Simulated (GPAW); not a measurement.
Two runs on KBr (Pm-3m).

It takes space group Pm-3m (No. 221, cubic). Conventional cell: a = 4.043 Å, b = 4.043 Å, c = 4.043 Å, α = 90.00°, β = 90.00°, γ = 90.00°. K has 8 Br at 3.50 Å nearest. Nearest to Br lie 8 K at 3.50 Å. Farther neighbours and most contacts between anions are not listed.

```xyz
2
Lattice="4.0435 0.0000 0.0000 0.0000 4.0435 0.0000 0.0000 0.0000 4.0435" Properties=species:S:1:pos:R:3 pbc="T T T"
K     0.0000    0.0000    0.0000
Br    2.0217    2.0217    2.0217
```

The cell and positions are those that the Materials Project relaxed with its own functionals (PBE, PBE+U or r2SCAN), kept fixed. This is not the form that KBr usually takes at ambient conditions.

The first (GPAW, G0W0 on LDA, PAW, 4×4×4 mesh, 197 bands, screening to 120 eV, Godby-Needs plasmon pole) moved the gap on the mesh from 3.48 eV to 5.98 eV.

What gap does the second give (GPAW, G0W0 on LDA, PAW, 4×4×4 mesh, 197 bands, screening to 120 eV, full frequency, Hilbert transform)?

5.99 eV, that is +0.01 eV from the first. These two treatments agree here; that need not hold for other pole counts or grids.

These stock PAW sets were not made for GW; the filled d or f shell of Br lies in the frozen core, which bears on start and correction.

In the G0W0 run levels were corrected at 2 k points alone, so a gap called «on the mesh» is the least over those, and an edge elsewhere would be missed.

Measured cost of this study's runs, whether or not they are used above (GPAW, LDA, KBr, 2 atoms, cutoff 450 eV), all on 4 MPI ranks of Arm Neoverse V2, shared host:

| run | k-mesh | bands | screening cutoff | frequencies | wall time |
| --- | --- | --- | --- | --- | --- |
| SCF | 6×6×6 | – | – | – | 3.6 s |
| states at fixed density | 4×4×4 | 434 | – | – | 12 s |
| G0W0 | 4×4×4 | 197 | 120 eV | plasmon pole | 39 s |
| G0W0 | 4×4×4 | 197 | 120 eV | full frequency | 1.7 min |

Each time is that of one step. Some steps read the files of earlier runs, which need not all be listed here.

[Paths, hosts, dates, memory and timing lines, banners, echoed tables and standing remarks are left out of the program output.]

[Logs are printed without paths, hosts, clocks, repeated set-up lines and the standing remarks that a program may print on its own settings, such as how far it seeks lower states.]

[Runs of the session that timed out or met a known fault of the program may be left out.]

[Hosts, paths, dates, database ids (printed as entryN), source tags and the programs' standing remarks are cut or masked in the printed files.]
